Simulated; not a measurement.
# EuNi5As3: parallel and opposed starts

Aim: find out whether EuNi5As3 carries moments, and which collinear order costs least.

Main program and level: unnamed code; PBEsol with U = 6 eV on Eu f; plane-wave spin-polarised DFT, collinear, default PAW files, self-consistent single point.

Report form: the programs' logs are mostly left out.

## Step 1: The starting structure

The structure is orthorhombic, space group Cmcm (No. 63). The conventional cell has a = 3.714 Å, b = 12.100 Å, c = 11.753 Å, α = 90.00°, β = 90.00°, γ = 90.00°. Nearest to Eu lie 7 As at 3.10 to 3.37 Å and 8 Ni at 3.33 to 3.40 Å. Ni has 4 As at 2.26 to 2.42 Å and 5 Ni at 2.47 to 2.79 Å and 2 Eu at 3.33 Å nearest. Ni has 4 As at 2.42 Å and 6 Ni at 2.47 to 2.58 Å nearest. Ni has 4 As at 2.37 to 2.38 Å and 5 Ni at 2.48 to 2.71 Å and 2 Eu at 3.40 Å nearest. Nearest to As lie 7 Ni at 2.26 to 2.42 Å and 1 As at 3.10 Å and 2 Eu at 3.10 Å. Nearest to As lie 8 Ni at 2.36 to 3.25 Å and 3 Eu at 3.26 to 3.37 Å. Farther neighbours are not listed.

## Step 2: Order 1, typed as ferro ++++++++++++

A self-consistent run from these starting moments shows which magnetic state they lead to.

All moments start parallel, the simplest order.

Input file input.yaml:

```yaml
crystal:
  lattice:
    - [1.85679549, -6.0500077401, 0.0]
    - [1.85679549, 6.0500077401, 0.0]
    - [0.0, 0.0, 11.7534372902]
  atoms:
    - { symbol: Eu, position: [0.66325811, 0.33674189, 0.75], spin: 7.0 }
    - { symbol: Eu, position: [0.33674189, 0.66325811, 0.25], spin: 7.0 }
    - { symbol: Ni, position: [0.69345174, 0.30654826, 0.43347675], spin: 1.0 }
    - { symbol: Ni, position: [0.30654826, 0.69345174, 0.93347675], spin: 1.0 }
    - { symbol: Ni, position: [0.5, 0.5, 0.5], spin: 1.0 }
    - { symbol: Ni, position: [0.5, 0.5, 0.0], spin: 1.0 }
    - { symbol: Ni, position: [0.04895923, 0.95104077, 0.14445839], spin: 1.0 }
    - { symbol: Ni, position: [0.95104077, 0.04895923, 0.85554161], spin: 1.0 }
    - { symbol: Ni, position: [0.95104077, 0.04895923, 0.64445839], spin: 1.0 }
    - { symbol: Ni, position: [0.69345174, 0.30654826, 0.06652325], spin: 1.0 }
    - { symbol: Ni, position: [0.30654826, 0.69345174, 0.56652325], spin: 1.0 }
    - { symbol: Ni, position: [0.04895923, 0.95104077, 0.35554161], spin: 1.0 }
    - { symbol: As, position: [0.12108835, 0.87891165, 0.9571622] }
    - { symbol: As, position: [0.61502673, 0.38497327, 0.25] }
    - { symbol: As, position: [0.12108835, 0.87891165, 0.5428378] }
    - { symbol: As, position: [0.87891165, 0.12108835, 0.4571622] }
    - { symbol: As, position: [0.38497327, 0.61502673, 0.75] }
    - { symbol: As, position: [0.87891165, 0.12108835, 0.0428378] }
magnetization:
  spin_polarized: true
kpoints:
  mp_grid: { grid: [10, 10, 4] }
hamiltonian:
  xc: pbesol
  hubbard:
    sites: [{ species: Eu, l: f, u_eff: 6.0 }]
    projectors: ortho-atomic
scf:
  occupations: { method: fermi_dirac, width: 0.1 }
  lower_state_search: "off"
checkpoint:
  write: ground.run
  compress: false
  write_wavefunctions: false
  write_every: 100000
```

Launch:

```console
dft run input.yaml --threads 32 --pin off --max-ram 92160MiB --backend cuda --events-out ev --progress --plain --runs-dir out --max-vram 78GiB
```

Wall time 9.4 s (1 × NVIDIA GB200 with 32 threads of Arm Neoverse V2, shared host); peak memory 2.7 GiB.

Site moment by atom:

```
atom  site moment (μB)
 Eu1              6.88
 Eu2              6.88
 Ni3              0.00
 Ni4              0.00
 Ni5              0.02
 Ni6              0.02
 Ni7              0.00
 Ni8              0.00
 Ni9              0.00
Ni10              0.00
Ni11              0.00
Ni12              0.00
As13             -0.01
As14             -0.01
As15             -0.01
As16             -0.01
As17             -0.01
As18             -0.01
```

The run ends ferromagnetic, with moments up to 6.88 μB; some typed moments fell under 0.15 μB.

## Step 3: Start 2: antiferro +−−++−+−−+−+

Now an order with opposed moments, at the same cutoff and smearing.

input.yaml, the sections that differ from step 2:

```yaml
crystal:
  lattice:
    - [1.85679549, -6.0500077401, 0.0]
    - [1.85679549, 6.0500077401, 0.0]
    - [0.0, 0.0, 11.7534372902]
  atoms:
    - { symbol: Eu, position: [0.66325811, 0.33674189, 0.75], spin: 7.0 }
    - { symbol: Eu, position: [0.33674189, 0.66325811, 0.25], spin: -7.0 }
    - { symbol: Ni, position: [0.69345174, 0.30654826, 0.43347675], spin: -1.0 }
    - { symbol: Ni, position: [0.30654826, 0.69345174, 0.93347675], spin: 1.0 }
    - { symbol: Ni, position: [0.5, 0.5, 0.5], spin: 1.0 }
    - { symbol: Ni, position: [0.5, 0.5, 0.0], spin: -1.0 }
    - { symbol: Ni, position: [0.04895923, 0.95104077, 0.14445839], spin: 1.0 }
    - { symbol: Ni, position: [0.95104077, 0.04895923, 0.85554161], spin: -1.0 }
    - { symbol: Ni, position: [0.95104077, 0.04895923, 0.64445839], spin: -1.0 }
    - { symbol: Ni, position: [0.69345174, 0.30654826, 0.06652325], spin: 1.0 }
    - { symbol: Ni, position: [0.30654826, 0.69345174, 0.56652325], spin: -1.0 }
    - { symbol: Ni, position: [0.04895923, 0.95104077, 0.35554161], spin: 1.0 }
    - { symbol: As, position: [0.12108835, 0.87891165, 0.9571622] }
    - { symbol: As, position: [0.61502673, 0.38497327, 0.25] }
    - { symbol: As, position: [0.12108835, 0.87891165, 0.5428378] }
    - { symbol: As, position: [0.87891165, 0.12108835, 0.4571622] }
    - { symbol: As, position: [0.38497327, 0.61502673, 0.75] }
    - { symbol: As, position: [0.87891165, 0.12108835, 0.0428378] }
# magnetization, kpoints, hamiltonian, scf, checkpoint: as in step 2
```

It took 17 s on 1 × NVIDIA GB200 with 32 threads; peak memory 3.2 GiB.

Site moment by atom:

```
atom  site moment (μB)
 Eu1              6.88
 Eu2             -6.88
 Ni3              0.01
 Ni4             -0.01
 Ni5              0.00
 Ni6              0.00
 Ni7              0.01
 Ni8             -0.01
 Ni9             -0.01
Ni10              0.01
Ni11             -0.01
Ni12              0.01
As13             -0.01
As14              0.01
As15             -0.01
As16              0.01
As17             -0.01
As18              0.01
```

The run ends antiferromagnetic, with moments up to 6.88 μB; some typed moments fell under 0.15 μB.

## Step 4: Start 3: antiferro +−−+−+−−−+++

The density is converged from the given moments; the state reached depends on that start.

input.yaml, the sections that differ from step 3:

```yaml
crystal:
  lattice:
    - [1.85679549, -6.0500077401, 0.0]
    - [1.85679549, 6.0500077401, 0.0]
    - [0.0, 0.0, 11.7534372902]
  atoms:
    - { symbol: Eu, position: [0.66325811, 0.33674189, 0.75], spin: 7.0 }
    - { symbol: Eu, position: [0.33674189, 0.66325811, 0.25], spin: -7.0 }
    - { symbol: Ni, position: [0.69345174, 0.30654826, 0.43347675], spin: -1.0 }
    - { symbol: Ni, position: [0.30654826, 0.69345174, 0.93347675], spin: 1.0 }
    - { symbol: Ni, position: [0.5, 0.5, 0.5], spin: -1.0 }
    - { symbol: Ni, position: [0.5, 0.5, 0.0], spin: 1.0 }
    - { symbol: Ni, position: [0.04895923, 0.95104077, 0.14445839], spin: -1.0 }
    - { symbol: Ni, position: [0.95104077, 0.04895923, 0.85554161], spin: -1.0 }
    - { symbol: Ni, position: [0.95104077, 0.04895923, 0.64445839], spin: -1.0 }
    - { symbol: Ni, position: [0.69345174, 0.30654826, 0.06652325], spin: 1.0 }
    - { symbol: Ni, position: [0.30654826, 0.69345174, 0.56652325], spin: 1.0 }
    - { symbol: Ni, position: [0.04895923, 0.95104077, 0.35554161], spin: 1.0 }
    - { symbol: As, position: [0.12108835, 0.87891165, 0.9571622] }
    - { symbol: As, position: [0.61502673, 0.38497327, 0.25] }
    - { symbol: As, position: [0.12108835, 0.87891165, 0.5428378] }
    - { symbol: As, position: [0.87891165, 0.12108835, 0.4571622] }
    - { symbol: As, position: [0.38497327, 0.61502673, 0.75] }
    - { symbol: As, position: [0.87891165, 0.12108835, 0.0428378] }
# magnetization, kpoints, hamiltonian, scf, checkpoint: as in step 3
```

It took 16 s on 1 × NVIDIA GB200 with 32 threads; peak memory 3.1 GiB; 4.8 min of CPU time.

Site moment by atom:

(Unchanged from step 3.)

The run ends antiferromagnetic, with moments up to 6.88 μB; some typed moments fell under 0.15 μB.

## Step 5: Run 4 (antiferro +−+−++−+−−−+)

input.yaml, the sections that differ from step 4:

```yaml
crystal:
  lattice:
    - [1.85679549, -6.0500077401, 0.0]
    - [1.85679549, 6.0500077401, 0.0]
    - [0.0, 0.0, 11.7534372902]
  atoms:
    - { symbol: Eu, position: [0.66325811, 0.33674189, 0.75], spin: 7.0 }
    - { symbol: Eu, position: [0.33674189, 0.66325811, 0.25], spin: -7.0 }
    - { symbol: Ni, position: [0.69345174, 0.30654826, 0.43347675], spin: 1.0 }
    - { symbol: Ni, position: [0.30654826, 0.69345174, 0.93347675], spin: -1.0 }
    - { symbol: Ni, position: [0.5, 0.5, 0.5], spin: 1.0 }
    - { symbol: Ni, position: [0.5, 0.5, 0.0], spin: 1.0 }
    - { symbol: Ni, position: [0.04895923, 0.95104077, 0.14445839], spin: -1.0 }
    - { symbol: Ni, position: [0.95104077, 0.04895923, 0.85554161], spin: 1.0 }
    - { symbol: Ni, position: [0.95104077, 0.04895923, 0.64445839], spin: -1.0 }
    - { symbol: Ni, position: [0.69345174, 0.30654826, 0.06652325], spin: -1.0 }
    - { symbol: Ni, position: [0.30654826, 0.69345174, 0.56652325], spin: -1.0 }
    - { symbol: Ni, position: [0.04895923, 0.95104077, 0.35554161], spin: 1.0 }
    - { symbol: As, position: [0.12108835, 0.87891165, 0.9571622] }
    - { symbol: As, position: [0.61502673, 0.38497327, 0.25] }
    - { symbol: As, position: [0.12108835, 0.87891165, 0.5428378] }
    - { symbol: As, position: [0.87891165, 0.12108835, 0.4571622] }
    - { symbol: As, position: [0.38497327, 0.61502673, 0.75] }
    - { symbol: As, position: [0.87891165, 0.12108835, 0.0428378] }
# magnetization, kpoints, hamiltonian, scf, checkpoint: as in step 4
```

The job ended after 24 s (1 × NVIDIA GB200 with 32 threads; peak memory 3.1 GiB).

The run ends antiferromagnetic, with moments up to 6.88 μB; some typed moments fell under 0.15 μB.

## Step 6: Start 5: antiferro +−+−+++−+−−−

input.yaml, the sections that differ from step 5:

```yaml
crystal:
  lattice:
    - [1.85679549, -6.0500077401, 0.0]
    - [1.85679549, 6.0500077401, 0.0]
    - [0.0, 0.0, 11.7534372902]
  atoms:
    - { symbol: Eu, position: [0.66325811, 0.33674189, 0.75], spin: 7.0 }
    - { symbol: Eu, position: [0.33674189, 0.66325811, 0.25], spin: -7.0 }
    - { symbol: Ni, position: [0.69345174, 0.30654826, 0.43347675], spin: 1.0 }
    - { symbol: Ni, position: [0.30654826, 0.69345174, 0.93347675], spin: -1.0 }
    - { symbol: Ni, position: [0.5, 0.5, 0.5], spin: 1.0 }
    - { symbol: Ni, position: [0.5, 0.5, 0.0], spin: 1.0 }
    - { symbol: Ni, position: [0.04895923, 0.95104077, 0.14445839], spin: 1.0 }
    - { symbol: Ni, position: [0.95104077, 0.04895923, 0.85554161], spin: -1.0 }
    - { symbol: Ni, position: [0.95104077, 0.04895923, 0.64445839], spin: 1.0 }
    - { symbol: Ni, position: [0.69345174, 0.30654826, 0.06652325], spin: -1.0 }
    - { symbol: Ni, position: [0.30654826, 0.69345174, 0.56652325], spin: -1.0 }
    - { symbol: Ni, position: [0.04895923, 0.95104077, 0.35554161], spin: -1.0 }
    - { symbol: As, position: [0.12108835, 0.87891165, 0.9571622] }
    - { symbol: As, position: [0.61502673, 0.38497327, 0.25] }
    - { symbol: As, position: [0.12108835, 0.87891165, 0.5428378] }
    - { symbol: As, position: [0.87891165, 0.12108835, 0.4571622] }
    - { symbol: As, position: [0.38497327, 0.61502673, 0.75] }
    - { symbol: As, position: [0.87891165, 0.12108835, 0.0428378] }
# magnetization, kpoints, hamiltonian, scf, checkpoint: as in step 5
```

The job ended after 16 s (1 × NVIDIA GB200 with 32 threads; peak memory 3.2 GiB; 4.8 min of CPU time).

The run ends antiferromagnetic, with moments up to 6.88 μB; some typed moments fell under 0.15 μB.

## Step 7: The states side by side

Lowest of the starts tried; no proof of the ground state; magnetic atoms are those with over 0.25 μB in the lowest state with moments; «order kept» is no where a typed moment turned over or fell under 0.15 μB. Ranking, by row:

```
           typed order        final state  order kept  energy over the lowest (meV an atom)  energy (meV a magnetic atom)  largest moment (μB)  net moment (μB a cell)  atoms
antiferro +-+-++-+---+  antiferromagnetic          no                                     0                             0                6.883                       0     18
antiferro +--+-+---+++  antiferromagnetic          no                                     0                             0                6.883                       0     18
antiferro +-+-+++-+---  antiferromagnetic          no                                     0                             0                6.883                       0     18
antiferro +--++-+--+-+  antiferromagnetic          no                                     0                             0                6.883                       0     18
    ferro ++++++++++++      ferromagnetic          no                                 0.046                         0.411                6.883                   14.11     18
```

## Step 8: What came out

```
lowest state found                : antiferromagnetic (typed antiferro +−+−++−+−−−+)
largest site moment in that state : 6.88 μB
net moment a cell in that state   : 0 μB
next state                        : ferromagnetic, 0.411 meV a magnetic atom higher
```

Of the runs that finished, the antiferromagnetic state from the start «antiferro +−+−++−+−−−+» lies lowest, with moments up to 6.88 μB, 0.41 meV a magnetic atom below the next, a ferromagnetic state. The two lowest states lie so close that the mesh, the functional or spin–orbit coupling could swap them. These are free energies at a smearing of 0.1 eV; extrapolated to zero width the step to the next state is 0.186 meV a magnetic atom.

**Limits.** Only free energies at a smearing of 0.1 eV are compared; with states at the Fermi level the differences shift at zero width. Only 2 distinct collinear end states were compared; further patterns, canted and longer-period orders are not in the ranking. The cell is a computed entry of a database, at its computed volume; whether it is the phase that this substance takes at low temperature was not checked, so the results belong to this structure alone. The program's own search for lower states was off in the run that this rests on. The 4f shell is half filled, so it carries no orbital moment to first order.

[Logs and program files are shortened in this print: banners, set-up blocks, solver, clock and traceback lines can be left out without a mark of their own.]

[Logs are printed without paths, hosts, clocks, repeated set-up lines and the standing remarks that a program may print on its own settings, such as how far it seeks lower states.]

[Hosts, paths, dates, database ids (printed as entryN), source tags and the programs' standing remarks are cut or masked in the printed files.]

[Where a cell is said to come from a database of computed structures, the database is the Materials Project.]
